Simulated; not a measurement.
Computed results, one entry a study.

```
! title: MgO (P6_3mc): relaxing the cell for a phonon run
! method: DFT PBEsol, scalar-relativistic, plane waves, PAW; PAW set soft_1
! program: unnamed code
! settings of one run: cutoff 420 eV, 9×9×6 k-mesh, fixed occupations, PAW set soft 1
! cost: 3 runs, 17 s in all on 4 threads of Arm Neoverse V1, shared host (the runs of this entry)
! notes: The PAW files were made for PBE and serve the other functionals too.
! space group after relaxation (within 0.01 Å): P6_3mc
! lattice constant a: 3.303 Å
! lattice constant b: 3.303 Å
! lattice constant c: 5.020 Å
! volume per atom: 11.9 Å³
! gap on the k-mesh: 3.36 eV
CELL_PARAMETERS angstrom
3.30327 0.00000 0.00000
-1.65163 2.86071 0.00000
0.00000 0.00000 5.02012
ATOMIC_POSITIONS crystal
Mg 0.33333 0.66667 0.00371
Mg 0.66667 0.33333 0.50371
O 0.33333 0.66667 0.40089
O 0.66667 0.33333 0.90089
```

[Logs are printed without paths, hosts, clocks, repeated set-up lines and the standing remarks that a program may print on its own settings, such as how far it seeks lower states.]

[Hosts, paths, dates, database ids (printed as entryN), source tags and the programs' standing remarks are cut or masked in the printed files.]
